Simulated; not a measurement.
# Bands by layer and vacuum level of monolayer T-GeI2, part 3 of 3

Wanted: the bands by layer, the work function or ionisation potential, and valence spectra of monolayer T-GeI2.

DFT, PBEsol, plane-wave PAW, default files, scalar-relativistic (the session's first sound run).

So far, gap on the k-mesh (eV): step 2 (relaxing the atoms) 2.11.

## Step 3: Bands by layer (continued)

How the area divides among the shells (%):

| shell | 21.2 eV | 100 eV | 900 eV | 1486.7 eV | 8047.8 eV |
| --- | --- | --- | --- | --- | --- |
| I 5s | 0.0 | 7.5 | 8.9 | 14.4 | 40.2 |
| I 5p | 95.1 | 4.6 | 17.3 | 28.0 | 42.1 |
| Ge 4s | 0.0 | 2.1 | 3.4 | 5.5 | 11.9 |
| Ge 4p | 4.9 | 0.4 | 1.8 | 2.3 | 1.3 |
| Ge 3d | 0.0 | 85.4 | 68.7 | 49.8 | 4.4 |

Cross sections used, in Mb an electron:

| shell | 21.2 eV | 100 eV | 900 eV | 1486.7 eV | 8047.8 eV |
| --- | --- | --- | --- | --- | --- |
| I 5s | - | 0.046 | 0.0023 | 9.6e-4 | 3.8e-5 |
| I 5p | 1.9 | 0.024 | 0.0018 | 7.5e-4 | 1.8e-5 |
| Ge 4s | 0.0022 | 0.047 | 0.0018 | 7.4e-4 | 2.2e-5 |
| Ge 4p | 0.73 | 0.016 | 0.0011 | 3.6e-4 | 3.5e-6 |
| Ge 3d | - | 0.77 | 0.010 | 0.0019 | 3.0e-6 |

Regions along c: top from 10.5 to 14.9 Å, middle from 8.6 to 9.8 Å.

States with weight above 0.08 nearest the zero at K of the zone, within the window kept, -6.9 to 4.1 eV (levels that the program groups as degenerate share a row):

| E (eV) | weight, total | weight, top | weight, middle |
| --- | --- | --- | --- |
| -3.69 | 2.00 | 0.49 | 0.48 |
| -3.45 | 1.00 | 0.31 | 0.06 |
| -1.69 | 2.00 | 0.66 | 0.20 |
| -0.45 | 1.00 | 0.36 | 0.15 |
| 3.48 | 2.00 | 0.41 | 0.80 |
| 4.07 | 1.00 | 0.23 | 0.14 |

States with weight above 0.08 nearest the zero at Γ of the zone, within the window kept, -6.9 to 4.1 eV (levels that the program groups as degenerate share a row):

| E (eV) | weight, total | weight, top | weight, middle |
| --- | --- | --- | --- |
| -6.84 | 1.00 | 0.18 | 0.44 |
| -1.93 | 1.00 | 0.29 | 0.10 |
| -1.16 | 2.00 | 0.60 | 0.28 |
| -0.91 | 2.00 | 0.70 | 0.12 |
| -0.54 | 1.00 | 0.21 | 0.22 |
| 2.11 | 1.00 | 0.17 | 0.17 |
| 2.70 | 2.00 | 0.28 | 0.94 |

States with weight above 0.08 nearest the zero at M of the zone, within the window kept, -6.9 to 4.1 eV (levels that the program groups as degenerate share a row):

| E (eV) | weight, total | weight, top | weight, middle |
| --- | --- | --- | --- |
| -4.29 | 1.00 | 0.27 | 0.17 |
| -2.81 | 1.00 | 0.27 | 0.21 |
| -2.49 | 1.00 | 0.25 | 0.21 |
| -1.70 | 1.00 | 0.34 | 0.10 |
| -1.20 | 1.00 | 0.38 | 0.03 |
| -1.10 | 1.00 | 0.28 | 0.20 |
| 2.82 | 1.00 | 0.22 | 0.15 |
| 3.54 | 1.00 | 0.20 | 0.46 |
| 3.61 | 1.00 | 0.24 | 0.30 |

The largest force component on a free atom is 0.040 eV/Å, a little over the usual target of 0.03 eV/Å.

## Step 4: With spin–orbit coupling

This step: DFT, PBEsol, plane-wave PAW, default files, with spin-orbit coupling.

Spin–orbit coupling splits and shifts levels of heavy atoms, so the bands are solved again with spinors.

input.yaml

```yaml
crystal:
  lattice:
    - [4.1300000002, 0.0, 0.0]
    - [-2.0650000001, 3.5766849178, 0.0]
    - [0.0, 0.0, 18.395]
  atoms:
    - { symbol: I, position: [0.3333333333, 0.6666666667, 0.5952667693] }
    - { symbol: Ge, position: [0.0, 0.0, 0.5] }
    - { symbol: I, position: [0.6666666667, 0.3333333333, 0.4047332307] }
kpoints:
  mp_grid: { grid: [6, 6, 1] }
  band_path:
    path:
      - [0.3333333333333, 0.3333333333333, 0.0]
      - [0.0, 0.0, 0.0]
      - [0.5, 0.0, 0.0]
      - [0.3333333333333, 0.3333333333333, 0.0]
    npoints: 20
scf:
  occupations: { method: fermi_dirac, width: 0.02 }
  n_extra_bands: 16
hamiltonian:
  xc: pbesol
  pseudopotentials: { kind: paw_fr }
output:
  forces: true
  write_potential: true
  volumetric_format: []
  fatbands: true
magnetization:
  noncollinear: true
  spin_orbit: true
```

Launch:

```console
$ dft run input.yaml --threads 4 --pin off --max-ram 10240MiB --backend cpu --events-out ev --progress --plain --runs-dir out
```

Numbers of over 12 decimals in the logs are rounded to 6 here.

Output:

```text
[...]
non-collinear run that drives no moment, with spin-orbit: no starting moment large enough to seed its density (crystal.atoms[].spin), no starting occupations that ask for one, no magnetisation constraint and no magnetic field, so the semilocal B_xc is pinned to zero
Crystal: 3 atoms, lattice volume = 271.726 Å³
Basis set: ecut = 420 eV, 5257 PW (Γ), exchange–correlation on 60×60×250 points (8 copies of the dense FFT grid, shifted against one another)
Bands: 64, of which v1, the nominal top of the filled ones, is band 48 counted from 1 (47 counted from 0)
Symmetry: 12 space group operations + 12 with time reversal
[...]
k-points: 7 of 36
Projection manifold: j_resolved (fully-relativistic pseudo-atomic orbitals)
[...]
SCF iter   1: F=—  HF=-19125.112477 eV  |F-HF|=—  |Δ(HF+E_count)|=         —  Δρ=7.01e-3  dr2=1.80e-1  dr2_m=0.00e0 (ungated)  ethr=3.81e-4  |M|=0.00e0 ∫|m|=0.00e0 μB  |m|>n=0.0e0 m-floor=0.0e0 τ_xc=0.0e0  β_m=0.30  ⟨swp⟩=3.6  Hψ=1726  notcnv=0
[...]
spin=Noncollinear: Resta preconditioning applied to the charge; magnetization (m_x, m_y, m_z) channels mix plain (no charge-response kernel on spin).
SCF iter   2: F=—  HF=-19125.081394 eV  |F-HF|=—  |Δ(HF+E_count)|=   3.11e-2  Δρ=4.68e-3  dr2=6.34e-2  dr2_m=0.00e0 (ungated)  ethr=3.75e-4  |M|=0.00e0 ∫|m|=0.00e0 μB  |m|>n=0.0e0 m-floor=0.0e0 τ_xc=0.0e0  β_m=0.51  ⟨swp⟩=3.7  Hψ=318  notcnv=0
[...]
SCF iter   8: F=-19125.071198 eV  HF=-19125.071198 eV  |F-HF|=3.49e-9  |Δ(HF+E_count)|=   1.50e-7  Δρ=1.50e-6  dr2=1.11e-8  dr2_m=0.00e0 (ungated)  ethr=2.08e-10  |M|=0.00e0 ∫|m|=0.00e0 μB  |m|>n=0.0e0 m-floor=0.0e0 τ_xc=0.0e0  ⟨swp⟩=12.6  Hψ=1413  notcnv=0
SCF 1 converged in 8 iterations: F = -19125.071198 eV  dr2 = 1.11e-8
[...]
SCF converged after 8 iterations
Magnetization: |M| = 0.0000 μB,  M = (+0.0000, +0.0000, +0.0000) μB
Absolute magnetization: 0.0000 μB (∫|m|)
  site 0: m = (+0.0000, +0.0000, +0.0000) μB, |m| = 0.0000 μB  (R = 1.22 Å)
  site 1: m = (+0.0000, +0.0000, +0.0000) μB, |m| = 0.0000 μB  (R = 1.22 Å)
  site 2: m = (+0.0000, +0.0000, +0.0000) μB, |m| = 0.0000 μB  (R = 1.22 Å)
Free energy (F): -19125.071198 eV
[...]
Internal energy: -19125.071198 eV  (E = F + TS)
E sigma→0 (E₀):  -19125.071198 eV
Fermi energy:    -0.096630 eV
[...]
--- Forces (eV/Å), atoms counted from 1 ---
  atom   1  I     -0.00000000     0.00000000     0.05826390
  atom   2  Ge     0.00000000     0.00000000     0.00000000
  atom   3  I     -0.00000000    -0.00000000    -0.05826390
  max |Σ_I F_I| component: 2.31e-18 eV/Å
--- Band table (eV; the first three rows and the last of 7) ---
  k-point 0: bands = [... 44 lower, -1.7473, -1.7473, -1.5511, -1.5511, 0.8790, 0.8790, 1.4028, 1.4028, ... 12 higher]
  k-point 1: bands = [... 44 lower, -2.0225, -2.0225, -1.1082, -1.1082, 1.2850, 1.2850, 1.8585, 1.8585, ... 12 higher]
  k-point 2: bands = [... 44 lower, -2.1948, -2.1948, -1.7636, -1.7636, 1.6105, 1.6105, 2.2750, 2.2750, ... 12 higher]
  k-point 6: bands = [... 44 lower, -2.8092, -2.8092, -1.6019, -1.6019, 2.2806, 2.2806, 2.2930, 2.2930, ... 12 higher]
```

The job ended after 89 s (4 threads of Arm Neoverse V1, shared host; peak memory 1.7 GiB).

This step gave:

* free energy: -19125.0712 eV
* Fermi energy: -0.09663 eV
* gap on the k-mesh: 1.987 eV
* gap on the path: 1.965 eV
* least direct gap on the path: 2.340 eV
* valence top on path: 0.0218 eV
* ionisation potential, upper face: 5.537 eV
* upper vacuum level less the lowest empty level (Kohn–Sham affinity): 3.572 eV
* ionisation potential, lower face: 5.537 eV

Electronic bands along the path, in eV, zero at the valence-band maximum; v1 is the highest filled band, c1 the lowest empty one:

| point | v4 | v3 | v2 | v1 | c1 | c2 | c3 | c4 |
| --- | --- | --- | --- | --- | --- | --- | --- | --- |
| K | -1.70 | -1.70 | -0.49 | -0.49 | 3.39 | 3.39 | 3.40 | 3.40 |
| halfway | -1.29 | -1.29 | -0.14 | -0.14 | 2.82 | 2.82 | 3.33 | 3.33 |
| Γ | -0.64 | -0.64 | -0.44 | -0.44 | 1.99 | 1.99 | 2.51 | 2.51 |
| halfway | -1.00 | -1.00 | -0.27 | -0.27 | 2.58 | 2.58 | 3.22 | 3.22 |
| M | -1.24 | -1.24 | -0.94 | -0.94 | 2.70 | 2.70 | 3.42 | 3.42 |
| halfway | -1.50 | -1.50 | -0.59 | -0.59 | 3.18 | 3.18 | 3.52 | 3.52 |
| K | -1.70 | -1.70 | -0.49 | -0.49 | 3.39 | 3.39 | 3.40 | 3.40 |

The two runs compared:

| quantity | this run | base run | difference |
| --- | --- | --- | --- |
| ionisation potential, upper face (eV) | 5.5373 | 5.6159 | -0.0786 |
| upper vacuum level less the lowest empty level (Kohn–Sham affinity) (eV) | 3.5723 | 3.5469 | 0.0254 |
| gap on the path (eV) | 1.9654 | 2.0690 | -0.104 |
| gap on the k-mesh (eV) | 1.9872 | 2.1114 | -0.124 |

The two runs differ clearly in the gap on the k-mesh: 1.99 eV against 2.11 eV.

## Step 5: What came out

```yaml
ionisation_potential: 5.62 eV
electron_affinity_kohn_sham: 3.55 eV
```

What this shows: The valence top of monolayer T-GeI2 lies 5.62 eV below the vacuum and the lowest empty level 3.55 eV without spin–orbit coupling (5.54 and 3.57 eV with it). The gap on the path is indirect, from a point between K and Γ to Γ; with spin–orbit coupling it is indirect, from a point between K and Γ to Γ, 1.97 eV. At 21.2 eV the valence spectrum has its highest listed peaks within 10.6 eV at 0.0 eV (I 5p), 0.5 eV (I 5p), 1.7 eV (I 5p), 2.8 eV (I 5p) and 3.9 eV (I 5p). At 1486.7 eV the valence spectrum has its highest listed peaks within 13 eV at 0.0 eV (I 5p), 0.5 eV (I 5p), 1.7 eV (I 5p), 2.8 eV (I 5p) and 12.1 eV (I 5s), and the deeper Ge 3d line at 24.2 eV is higher still (without the spin–orbit splitting that a measurement shows). The shell named is the one with most of the intensity, cross sections included, not always the one with most states there. In the main run, from 1486.7 eV towards hard X-rays the I 5s share grows by 26 points, as its cross section falls more slowly with photon energy than those of the shells it gains on. With spin-orbit coupling on, the ionisation potential moves from 5.62 to 5.54 eV. The in-plane lattice is the parent's, not this functional's own, and band edges are sensitive to such strain. Where the k-mesh misses a band edge that the path finds, ionisation potential and affinity are moved to the path's edges (steps: bands and soc). Semilocal functionals put filled localised shells such as Ge 3d too near the top of the filled states. The affinity uses the Kohn–Sham gap, which is too small, so the true affinity is lower and the true ionisation potential usually higher.

[Logs are printed without paths, hosts, clocks, repeated set-up lines and the standing remarks that a program may print on its own settings, such as how far it seeks lower states.]

[Hosts, paths, dates, database ids (printed as entryN), source tags and the programs' standing remarks are cut or masked in the printed files.]

[Maps of the electrostatic potential energy from the program leave out the sawtooth potential of an applied field or a dipole correction, so their vacuum need not be flat; work functions include it.]
